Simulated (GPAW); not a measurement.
# Cost against accuracy in the optics of BN

Settings are changed, step by step, from a base run on BN. The cell comes from an older database entry, whose edges can differ from later determinations, mostly by under a per cent.

Main program and level: GPAW 26.7.0; DFT, PBE, plane-wave PAW (GPAW data sets), scalar-relativistic, RPA, optical limit.

The database entry behind the starting cell differs from later determinations by our own check (about 0.3 % short, minor phase), so it need not match the best structure at ambient conditions.

## 1. Set-up

Symmetry: P6_3/mmc, No. 194, hexagonal system. Conventional cell: a = 2.498 Å, b = 2.498 Å, c = 6.636 Å, α = 90.00°, β = 90.00°, γ = 120.00°. Nearest to N lie 3 B at 1.44 Å. Nearest to B lie 3 N at 1.44 Å. Farther neighbours and most contacts between anions are not listed.

Structure file:

```
N B
1.0
     2.49824    0.00000    0.00000
    -1.24912    2.16354    0.00000
     0.00000    0.00000    6.63570
N B
2 2
Cartesian
  1.2491 0.7212 1.6589
  0.0000 1.4424 4.9768
  1.2491 0.7212 4.9768
  0.0000 1.4424 1.6589
```

## 2. Dielectric function, RPA

Transitions between filled and empty bands, summed over the zone, give the optical response, so mesh, band count and broadening shape it.

The induced potential is part of this response.

File df.py:

```python
from gpaw.response.df import DielectricFunction

df = DielectricFunction('full.gpw', frequencies={'type': 'nonlinear', 'domega0': 0.03, 'omega2': 8},
                        ecut=70,
                        eta=0.12,
                        nbands=30,
                        txt='df.txt')
for direction in ['x', 'z']:
    df.get_dielectric_function(xc='RPA', direction=direction, filename=f'df_{direction}.csv')
```

On the command line:

```console
OMP_NUM_THREADS=1 python df.py
```

Numbers of over 12 decimals in the logs are rounded to 6 here.

The program printed:

```text
Using integrator: PointIntegrator
NonLinearFrequencyDescriptor(from 0.000 to 53.918 eV, 475 points)
Nonperiodic BCs:  [False False False]
Using integrator: PointIntegrator
NonLinearFrequencyDescriptor(from 0.000 to 53.918 eV, 475 points)
Nonperiodic BCs:  [False False False]

Calculating chi0 body with:
    Ground state adapter containing:
    Number of spins: 1
    Number of kpoints: 1125
    Number of irreducible kpoints: 119
    Number of completely occupied states: 8
    Number of partially occupied states: 8

    Linear response parametrization:
    q_c: [0.0, 0.0, 0.0]
[...]
Calculating chi0 optical extensions with:
    Ground state adapter containing:
    Number of spins: 1
    Number of kpoints: 1125
    Number of irreducible kpoints: 119
    Number of completely occupied states: 8
    Number of partially occupied states: 8

    Linear response parametrization:
    Number of frequency points: 475
    Planewave cutoff: 70.0
    Number of bands: 30
    Number of planewaves: 51
    Broadening (eta): 0.12
Integrating chi0 head and wings.

Symmetries of q_c:
    Direct symmetries (Uq -> q): 12
    Indirect symmetries (TUq -> q): 0
In total 12 allowed symmetries.

119 groups of equivalent kpoints. 89.422222% reduction.

Integral kind: spectral function wings
```

Wall time 10 s (1 thread of Arm Neoverse V1, shared host); peak memory 0.26 GiB.

Read-outs, printed or worked out from the files:

* electronic dielectric constant ε∞, mean over x, y and z (by symmetry where fewer were run): 3.914
* main peak of Im epsilon, first axis: 5.900 eV
* centre of weight of the strongest loss peak in the window: 8.022 eV

The Im ε has structure finer than the step of the table below, so its rows give means over 0.5 eV, whole bins alone (the curve runs from 0 to 14.0 eV). Peaks (eV: height): E ∥ x 5.92: 11.9; E ∥ z 4.89: 1.18, 10.31: 6.29.

Values under the direct gap are tails of Lorentzian lines. The Im ε by photon energy; means over each step:

| photon energy (eV) | E ∥ x | E ∥ z |
| --- | --- | --- |
| 0.5 | 0.00850 | 0.00195 |
| 1.0 | 0.0178 | 0.00404 |
| 1.5 | 0.0289 | 0.00645 |
| 2.0 | 0.0433 | 0.00945 |
| 2.5 | 0.0640 | 0.0136 |
| 3.0 | 0.0972 | 0.0200 |
| 3.5 | 0.160 | 0.0321 |
| 4.0 | 0.323 | 0.0657 |
| 4.5 | 1.56 | 0.378 |
| 5.0 | 5.33 | 1.05 |
| 5.5 | 8.25 | 1.03 |
| 6.0 | 9.48 | 0.740 |
| 6.5 | 4.98 | 0.532 |
| 7.0 | 3.05 | 0.497 |
| 7.5 | 2.41 | 0.388 |
| 8.0 | 1.28 | 0.327 |
| 8.5 | 1.27 | 0.375 |
| 9.0 | 1.02 | 0.559 |
| 9.5 | 0.661 | 1.77 |
| 10.0 | 0.724 | 3.69 |
| 10.5 | 0.702 | 4.39 |
| 11.0 | 0.724 | 2.80 |
| 11.5 | 0.820 | 2.28 |
| 12.0 | 0.836 | 2.19 |
| 12.5 | 1.02 | 1.36 |
| 13.0 | 3.11 | 1.27 |
| 13.5 | 6.08 | 1.18 |

## 3. Scissors of 0.25 eV

A scissors shift moves all empty bands up rigidly, as a cheap stand-in for the quasiparticle correction.

df.py: that of step 2 with these lines changed.

```diff
@@ -6,2 +6,3 @@
                         nbands=30,
+                        eshift=0.25,
                         txt='df.txt')
```

On the command line:

```console
OMP_NUM_THREADS=1 python df.py
```

The program printed:

```text
Using integrator: PointIntegrator
NonLinearFrequencyDescriptor(from 0.000 to 53.918 eV, 475 points)
Nonperiodic BCs:  [False False False]
Using integrator: PointIntegrator
NonLinearFrequencyDescriptor(from 0.000 to 53.918 eV, 475 points)
Nonperiodic BCs:  [False False False]

Calculating chi0 body with:
    Ground state adapter containing:
    Number of spins: 1
    Number of kpoints: 1125
    Number of irreducible kpoints: 119
    Number of completely occupied states: 8
    Number of partially occupied states: 8

    Linear response parametrization:
    q_c: [0.0, 0.0, 0.0]
[...]
Calculating chi0 optical extensions with:
    Ground state adapter containing:
    Number of spins: 1
    Number of kpoints: 1125
    Number of irreducible kpoints: 119
    Number of completely occupied states: 8
    Number of partially occupied states: 8

    Linear response parametrization:
    Number of frequency points: 475
    Planewave cutoff: 70.0
    Number of bands: 30
    Number of planewaves: 51
    Broadening (eta): 0.12
Integrating chi0 head and wings.

Symmetries of q_c:
    Direct symmetries (Uq -> q): 12
    Indirect symmetries (TUq -> q): 0
In total 12 allowed symmetries.

119 groups of equivalent kpoints. 89.422222% reduction.

Integral kind: spectral function wings
```

Wall time 10 s (1 thread); peak memory 0.26 GiB.

This step gave:

| Property | Result |
| --- | --- |
| electronic dielectric constant ε∞, mean over x, y and z (by symmetry where fewer were run) | 3.831 |
| main peak of Im epsilon, first axis | 6.152 eV |
| centre of weight of the strongest loss peak in the window | 8.292 eV |

The runs together, line E ∥ x. Table of Im ε, E ∥ x by photon energy; read off at these points:

| photon energy (eV) | base run | scissors of 0.25 eV |
| --- | --- | --- |
| 0.00 | 0 | 0 |
| 0.50 | 0.00847 | 0.00749 |
| 1.00 | 0.0177 | 0.0156 |
| 1.50 | 0.0287 | 0.0251 |
| 2.00 | 0.0431 | 0.0372 |
| 2.50 | 0.0635 | 0.0538 |
| 3.00 | 0.0961 | 0.0790 |
| 3.50 | 0.157 | 0.122 |
| 4.00 | 0.307 | 0.213 |
| 4.50 | 1.17 | 0.507 |
| 5.00 | 5.07 | 3.76 |
| 5.50 | 7.15 | 7.42 |
| 5.92 | 11.8 | 10.3 |
| 6.00 | 10.4 | 11.0 |
| 6.18 | 6.46 | 11.8 |
| 6.50 | 5.05 | 5.77 |
| 7.00 | 2.84 | 4.09 |
| 7.50 | 2.79 | 2.45 |
| 8.00 | 1.23 | 1.57 |
| 8.50 | 1.27 | 1.31 |
| 9.00 | 1.07 | 1.17 |
| 9.50 | 0.634 | 0.699 |
| 10.00 | 0.728 | 0.651 |
| 10.50 | 0.691 | 0.847 |
| 11.00 | 0.762 | 0.568 |
| 11.50 | 0.826 | 0.793 |
| 12.00 | 0.787 | 0.819 |
| 12.50 | 0.870 | 1.01 |
| 13.00 | 3.06 | 1.45 |
| 13.50 | 6.08 | 5.00 |

ε∞ goes from 3.91 to 3.83, the main peak goes from 5.90 to 6.15 eV and the centre of weight of the strongest loss peak goes from 8.02 to 8.29 eV, at about the same cost.

## 4. Scissors of 0.5 eV

df.py: that of step 3 with these lines changed.

```diff
@@ -6,3 +6,3 @@
                         nbands=30,
-                        eshift=0.25,
+                        eshift=0.5,
                         txt='df.txt')
```

On the command line:

```console
OMP_NUM_THREADS=1 python df.py
```

The program printed:

```text
Using integrator: PointIntegrator
NonLinearFrequencyDescriptor(from 0.000 to 53.918 eV, 475 points)
Nonperiodic BCs:  [False False False]
Using integrator: PointIntegrator
NonLinearFrequencyDescriptor(from 0.000 to 53.918 eV, 475 points)
Nonperiodic BCs:  [False False False]

Calculating chi0 body with:
    Ground state adapter containing:
    Number of spins: 1
    Number of kpoints: 1125
    Number of irreducible kpoints: 119
    Number of completely occupied states: 8
    Number of partially occupied states: 8

    Linear response parametrization:
    q_c: [0.0, 0.0, 0.0]
[...]
Calculating chi0 optical extensions with:
    Ground state adapter containing:
    Number of spins: 1
    Number of kpoints: 1125
    Number of irreducible kpoints: 119
    Number of completely occupied states: 8
    Number of partially occupied states: 8

    Linear response parametrization:
    Number of frequency points: 475
    Planewave cutoff: 70.0
    Number of bands: 30
    Number of planewaves: 51
    Broadening (eta): 0.12
Integrating chi0 head and wings.

Symmetries of q_c:
    Direct symmetries (Uq -> q): 12
    Indirect symmetries (TUq -> q): 0
In total 12 allowed symmetries.

119 groups of equivalent kpoints. 89.422222% reduction.

Integral kind: spectral function wings
```

Wall time 10 s (1 thread); peak memory 0.26 GiB.

Numbers from this step:

```
electronic dielectric constant ε∞, mean over x, y and z (by symmetry where fewer were run) : 3.753
main peak of Im epsilon, first axis                                                        : 6.399 eV
centre of weight of the strongest loss peak in the window                                  : 8.563 eV
```

The runs together, line E ∥ x. The Im ε, E ∥ x by photon energy; read off at these points:

| photon energy (eV) | base run | scissors of 0.5 eV |
| --- | --- | --- |
| 0.00 | 0 | 0 |
| 0.50 | 0.00847 | 0.00667 |
| 1.00 | 0.0177 | 0.0138 |
| 1.50 | 0.0287 | 0.0221 |
| 2.00 | 0.0431 | 0.0324 |
| 2.50 | 0.0635 | 0.0462 |
| 3.00 | 0.0961 | 0.0662 |
| 3.50 | 0.157 | 0.0984 |
| 4.00 | 0.307 | 0.159 |
| 4.50 | 1.17 | 0.309 |
| 5.00 | 5.07 | 1.18 |
| 5.50 | 7.15 | 5.09 |
| 5.92 | 11.8 | 7.14 |
| 6.00 | 10.4 | 7.19 |
| 6.39 | 4.74 | 11.8 |
| 6.50 | 5.05 | 10.5 |
| 7.00 | 2.84 | 5.04 |
| 7.50 | 2.79 | 2.84 |
| 8.00 | 1.23 | 2.79 |
| 8.50 | 1.27 | 1.23 |
| 9.00 | 1.07 | 1.27 |
| 9.50 | 0.634 | 1.08 |
| 10.00 | 0.728 | 0.639 |
| 10.50 | 0.691 | 0.729 |
| 11.00 | 0.762 | 0.692 |
| 11.50 | 0.826 | 0.765 |
| 12.00 | 0.787 | 0.827 |
| 12.50 | 0.870 | 0.787 |
| 13.00 | 3.06 | 0.869 |
| 13.50 | 6.08 | 3.07 |

ε∞ goes from 3.91 to 3.75, the main peak goes from 5.90 to 6.40 eV and the centre of weight of the strongest loss peak goes from 8.02 to 8.56 eV, at about the same cost.

## 5. Scissors of 0.75 eV

The gap is opened by hand; the transitions move up and the static response falls.

df.py: that of step 4 with these lines changed.

```diff
@@ -6,3 +6,3 @@
                         nbands=30,
-                        eshift=0.5,
+                        eshift=0.75,
                         txt='df.txt')
```

On the command line:

```console
OMP_NUM_THREADS=1 python df.py
```

The program printed:

```text
Using integrator: PointIntegrator
NonLinearFrequencyDescriptor(from 0.000 to 53.918 eV, 475 points)
Nonperiodic BCs:  [False False False]
Using integrator: PointIntegrator
NonLinearFrequencyDescriptor(from 0.000 to 53.918 eV, 475 points)
Nonperiodic BCs:  [False False False]

Calculating chi0 body with:
    Ground state adapter containing:
    Number of spins: 1
    Number of kpoints: 1125
    Number of irreducible kpoints: 119
    Number of completely occupied states: 8
    Number of partially occupied states: 8

    Linear response parametrization:
    q_c: [0.0, 0.0, 0.0]
[...]
Calculating chi0 optical extensions with:
    Ground state adapter containing:
    Number of spins: 1
    Number of kpoints: 1125
    Number of irreducible kpoints: 119
    Number of completely occupied states: 8
    Number of partially occupied states: 8

    Linear response parametrization:
    Number of frequency points: 475
    Planewave cutoff: 70.0
    Number of bands: 30
    Number of planewaves: 51
    Broadening (eta): 0.12
Integrating chi0 head and wings.

Symmetries of q_c:
    Direct symmetries (Uq -> q): 12
    Indirect symmetries (TUq -> q): 0
In total 12 allowed symmetries.

119 groups of equivalent kpoints. 89.422222% reduction.

Integral kind: spectral function wings
```

Elapsed: 10 s, on 1 thread; peak memory 0.26 GiB.

Numbers from this step:

| Property | Result |
| --- | --- |
| electronic dielectric constant ε∞, mean over x, y and z (by symmetry where fewer were run) | 3.681 |
| main peak of Im epsilon, first axis | 6.648 eV |
| centre of weight of the strongest loss peak in the window | 8.834 eV |

The runs together, line E ∥ x. Im ε, E ∥ x against photon energy; read off at these points:

| photon energy (eV) | base run | scissors of 0.75 eV |
| --- | --- | --- |
| 0.00 | 0 | 0 |
| 0.50 | 0.00847 | 0.00597 |
| 1.00 | 0.0177 | 0.0123 |
| 1.50 | 0.0287 | 0.0196 |
| 2.00 | 0.0431 | 0.0285 |
| 2.50 | 0.0635 | 0.0400 |
| 3.00 | 0.0961 | 0.0563 |
| 3.50 | 0.157 | 0.0812 |
| 4.00 | 0.307 | 0.124 |
| 4.50 | 1.17 | 0.215 |
| 5.00 | 5.07 | 0.510 |
| 5.50 | 7.15 | 3.75 |
| 5.92 | 11.8 | 6.73 |
| 6.00 | 10.4 | 7.42 |
| 6.50 | 5.05 | 11.1 |
| 6.66 | 4.92 | 11.9 |
| 7.00 | 2.84 | 5.76 |
| 7.50 | 2.79 | 4.10 |
| 8.00 | 1.23 | 2.47 |
| 8.50 | 1.27 | 1.57 |
| 9.00 | 1.07 | 1.31 |
| 9.50 | 0.634 | 1.17 |
| 10.00 | 0.728 | 0.703 |
| 10.50 | 0.691 | 0.654 |
| 11.00 | 0.762 | 0.848 |
| 11.50 | 0.826 | 0.569 |
| 12.00 | 0.787 | 0.801 |
| 12.50 | 0.870 | 0.820 |
| 13.00 | 3.06 | 1.01 |
| 13.50 | 6.08 | 1.46 |

ε∞ goes from 3.91 to 3.68, the main peak goes from 5.90 to 6.65 eV and the centre of weight of the strongest loss peak goes from 8.02 to 8.83 eV, at about the same cost.

## 6. Scissors of 1 eV

df.py: that of step 5 with these lines changed.

```diff
@@ -6,3 +6,3 @@
                         nbands=30,
-                        eshift=0.75,
+                        eshift=1,
                         txt='df.txt')
```

On the command line:

```console
OMP_NUM_THREADS=1 python df.py
```

The program printed:

```text
Using integrator: PointIntegrator
NonLinearFrequencyDescriptor(from 0.000 to 53.918 eV, 475 points)
Nonperiodic BCs:  [False False False]
Using integrator: PointIntegrator
NonLinearFrequencyDescriptor(from 0.000 to 53.918 eV, 475 points)
Nonperiodic BCs:  [False False False]

Calculating chi0 body with:
    Ground state adapter containing:
    Number of spins: 1
    Number of kpoints: 1125
    Number of irreducible kpoints: 119
    Number of completely occupied states: 8
    Number of partially occupied states: 8

    Linear response parametrization:
    q_c: [0.0, 0.0, 0.0]
[...]
Calculating chi0 optical extensions with:
    Ground state adapter containing:
    Number of spins: 1
    Number of kpoints: 1125
    Number of irreducible kpoints: 119
    Number of completely occupied states: 8
    Number of partially occupied states: 8

    Linear response parametrization:
    Number of frequency points: 475
    Planewave cutoff: 70.0
    Number of bands: 30
    Number of planewaves: 51
    Broadening (eta): 0.12
Integrating chi0 head and wings.

Symmetries of q_c:
    Direct symmetries (Uq -> q): 12
    Indirect symmetries (TUq -> q): 0
In total 12 allowed symmetries.

119 groups of equivalent kpoints. 89.422222% reduction.

Integral kind: spectral function wings
```

Run time: 10 s. Hardware: 1 thread; peak memory 0.26 GiB.

Numbers from this step:

| Quantity | Value |
| --- | --- |
| electronic dielectric constant ε∞, mean over x, y and z (by symmetry where fewer were run) | 3.614 |
| main peak of Im epsilon, first axis | 6.901 eV |
| centre of weight of the strongest loss peak in the window | 9.105 eV |

The runs together, line E ∥ x. The Im ε, E ∥ x by photon energy; read off at these points:

| photon energy (eV) | base run | scissors of 1 eV |
| --- | --- | --- |
| 0.00 | 0 | 0 |
| 0.50 | 0.00847 | 0.00536 |
| 1.00 | 0.0177 | 0.0111 |
| 1.50 | 0.0287 | 0.0175 |
| 2.00 | 0.0431 | 0.0252 |
| 2.50 | 0.0635 | 0.0350 |
| 3.00 | 0.0961 | 0.0485 |
| 3.50 | 0.157 | 0.0682 |
| 4.00 | 0.307 | 0.100 |
| 4.50 | 1.17 | 0.161 |
| 5.00 | 5.07 | 0.311 |
| 5.50 | 7.15 | 1.18 |
| 5.92 | 11.8 | 4.59 |
| 6.00 | 10.4 | 5.09 |
| 6.50 | 5.05 | 7.15 |
| 6.87 | 3.42 | 11.8 |
| 7.00 | 2.84 | 10.5 |
| 7.50 | 2.79 | 5.07 |
| 8.00 | 1.23 | 2.88 |
| 8.50 | 1.27 | 2.78 |
| 9.00 | 1.07 | 1.23 |
| 9.50 | 0.634 | 1.28 |
| 10.00 | 0.728 | 1.08 |
| 10.50 | 0.691 | 0.640 |
| 11.00 | 0.762 | 0.729 |
| 11.50 | 0.826 | 0.694 |
| 12.00 | 0.787 | 0.762 |
| 12.50 | 0.870 | 0.825 |
| 13.00 | 3.06 | 0.788 |
| 13.50 | 6.08 | 0.880 |

ε∞ goes from 3.91 to 3.61, the main peak goes from 5.90 to 6.90 eV and the centre of weight of the strongest loss peak goes from 8.02 to 9.11 eV, at about the same cost.

## 7. Scissors of 1.5 eV

df.py: that of step 6 with these lines changed.

```diff
@@ -6,3 +6,3 @@
                         nbands=30,
-                        eshift=1,
+                        eshift=1.5,
                         txt='df.txt')
```

On the command line:

```console
OMP_NUM_THREADS=1 python df.py
```

The program printed:

```text
Using integrator: PointIntegrator
NonLinearFrequencyDescriptor(from 0.000 to 53.918 eV, 475 points)
Nonperiodic BCs:  [False False False]
Using integrator: PointIntegrator
NonLinearFrequencyDescriptor(from 0.000 to 53.918 eV, 475 points)
Nonperiodic BCs:  [False False False]

Calculating chi0 body with:
    Ground state adapter containing:
    Number of spins: 1
    Number of kpoints: 1125
    Number of irreducible kpoints: 119
    Number of completely occupied states: 8
    Number of partially occupied states: 8

    Linear response parametrization:
    q_c: [0.0, 0.0, 0.0]
[...]
Calculating chi0 optical extensions with:
    Ground state adapter containing:
    Number of spins: 1
    Number of kpoints: 1125
    Number of irreducible kpoints: 119
    Number of completely occupied states: 8
    Number of partially occupied states: 8

    Linear response parametrization:
    Number of frequency points: 475
    Planewave cutoff: 70.0
    Number of bands: 30
    Number of planewaves: 51
    Broadening (eta): 0.12
Integrating chi0 head and wings.

Symmetries of q_c:
    Direct symmetries (Uq -> q): 12
    Indirect symmetries (TUq -> q): 0
In total 12 allowed symmetries.

119 groups of equivalent kpoints. 89.422222% reduction.

Integral kind: spectral function wings
```

Wall time 10 s (1 thread); peak memory 0.26 GiB.

Read-outs, printed or worked out from the files:

| Quantity | Value |
| --- | --- |
| electronic dielectric constant ε∞, mean over x, y and z (by symmetry where fewer were run) | 3.490 |
| main peak of Im epsilon, first axis | 7.399 eV |
| centre of weight of the strongest loss peak in the window | 9.635 eV |

The runs together, line E ∥ x. Im ε, E ∥ x against photon energy; read off at these points:

| photon energy (eV) | base run | scissors of 1.5 eV |
| --- | --- | --- |
| 0.00 | 0 | 0 |
| 0.50 | 0.00847 | 0.00439 |
| 1.00 | 0.0177 | 0.00901 |
| 1.50 | 0.0287 | 0.0141 |
| 2.00 | 0.0431 | 0.0201 |
| 2.50 | 0.0635 | 0.0275 |
| 3.00 | 0.0961 | 0.0370 |
| 3.50 | 0.157 | 0.0502 |
| 4.00 | 0.307 | 0.0698 |
| 4.50 | 1.17 | 0.102 |
| 5.00 | 5.07 | 0.162 |
| 5.50 | 7.15 | 0.312 |
| 5.92 | 11.8 | 0.843 |
| 6.00 | 10.4 | 1.18 |
| 6.50 | 5.05 | 5.09 |
| 7.00 | 2.84 | 7.20 |
| 7.38 | 2.61 | 11.8 |
| 7.50 | 2.79 | 10.5 |
| 8.00 | 1.23 | 5.09 |
| 8.50 | 1.27 | 2.88 |
| 9.00 | 1.07 | 2.79 |
| 9.50 | 0.634 | 1.24 |
| 10.00 | 0.728 | 1.28 |
| 10.50 | 0.691 | 1.08 |
| 11.00 | 0.762 | 0.642 |
| 11.50 | 0.826 | 0.734 |
| 12.00 | 0.787 | 0.693 |
| 12.50 | 0.870 | 0.770 |
| 13.00 | 3.06 | 0.827 |
| 13.50 | 6.08 | 0.792 |

ε∞ goes from 3.91 to 3.49, the main peak goes from 5.90 to 7.40 eV and the centre of weight of the strongest loss peak goes from 8.02 to 9.64 eV, at about the same cost.

## 8. Runs side by side

Times are for 1 thread of Arm Neoverse V1, shared host. The runs compared:

| no. | run | electronic dielectric constant ε∞, mean over x, y and z (by symmetry where fewer were run) | main peak of Im epsilon, first axis (eV) | centre of weight of the strongest loss peak in the window (eV) | time | memory (GiB) |
| --- | --- | --- | --- | --- | --- | --- |
| 1 | dielectric function, RPA | 3.914 | 5.900 | 8.022 | 10 s | 0.26 |
| 2 | scissors of 0.25 eV | 3.831 | 6.152 | 8.292 | 10 s | 0.26 |
| 3 | scissors of 0.5 eV | 3.753 | 6.399 | 8.563 | 10 s | 0.26 |
| 4 | scissors of 0.75 eV | 3.681 | 6.648 | 8.834 | 10 s | 0.26 |
| 5 | scissors of 1 eV | 3.614 | 6.901 | 9.105 | 10 s | 0.26 |
| 6 | scissors of 1.5 eV | 3.490 | 7.399 | 9.635 | 10 s | 0.26 |

## 9. Outcome

| Property | Result |
| --- | --- |
| electronic dielectric constant ε∞, mean over x, y and z (by symmetry where fewer were run) (RPA) | 3.91 |
| main peak of Im epsilon, first axis | 5.90 eV |
| centre of weight of the strongest loss peak in the window, first axis | 8.02 eV |

ε∞ moves most in “scissors of 1.5 eV” (-11 %), “scissors of 1 eV” (-8 %) and “scissors of 0.75 eV” (-6 %). Local fields change the static value along x from 4.83 to 4.60 (-5 %). Across the runs of step 8 the electronic dielectric constant ε∞, mean over x, y and z (by symmetry where fewer were run) runs from 3.49 (scissors of 1.5 eV) to 3.91 (dielectric function, RPA). Excitons and phonon-assisted transitions are missing; PBE gaps are as a rule too small, which pulls the onset down and ε∞ up. The sum runs over mesh points, so small or evenly spaced maxima can still be ripples of the mesh.

[Machine, clock and banner lines and Python warnings are left out of the logs.]

[Logs are printed without paths, hosts, clocks, repeated set-up lines and the standing remarks that a program may print on its own settings, such as how far it seeks lower states.]

[Hosts, paths, dates, database ids (printed as entryN), source tags and the programs' standing remarks are cut or masked in the printed files.]
